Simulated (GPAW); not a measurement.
# Calculated records

```cif
data_bp
_symmetry_space_group_name_H-M 'F-43m'
_symmetry_Int_Tables_number 216
_cell_length_a 4.5380
_cell_length_b 4.5380
_cell_length_c 4.5380
_cell_angle_alpha 90.000
_cell_angle_beta 90.000
_cell_angle_gamma 90.000
_cell_volume 93.45
loop_
_atom_site_label
_atom_site_type_symbol
_atom_site_symmetry_multiplicity
_atom_site_Wyckoff_symbol
_atom_site_fract_x
_atom_site_fract_y
_atom_site_fract_z
_atom_site_occupancy
P1 P 4 c 0.25000 0.25000 0.25000 1
B1 B 4 a 0.00000 0.00000 0.00000 1
_calc_subject 'Dielectric function and optical constants of BP'
_calc_method 'DFT, PBE, plane-wave PAW (GPAW data sets), scalar-relativistic, RPA, optical limit (and 2 further levels or steps)'
_calc_program 'GPAW 26.7.0'
_calc_settings_of_one_run 'response mesh 13×13×13, line width 0.15 eV, local field cutoff 50 eV, cutoff 500 eV, RPA kernel'
_calc_cost '3 runs, 31 s in all on 1 thread of Arm Neoverse V1, shared host (the runs of this entry)'
_calc_notes 'Excitons and phonon-assisted transitions are missing; PBE gaps are as a rule too small, which pulls the onset down and ε∞ up. Distinct maxima of Im ε, read by a parabola through the highest points, lie at 5.76 eV (30), 6.61 eV (24) and 8.90 eV (6.5).'
_calc_electronic_dielectric_constant_eps_infinity_mean_over_x_y_and_z_by_symmetry_where_fewer_were_run_rpa '8.94'
_calc_main_peak_of_im_epsilon_first_axis '5.76 eV'
```

[Machine, clock and banner lines and Python warnings are left out of the logs.]

[Logs are printed without paths, hosts, clocks, repeated set-up lines and the standing remarks that a program may print on its own settings, such as how far it seeks lower states.]

[Hosts, paths, dates, database ids (printed as entryN), source tags and the programs' standing remarks are cut or masked in the printed files.]
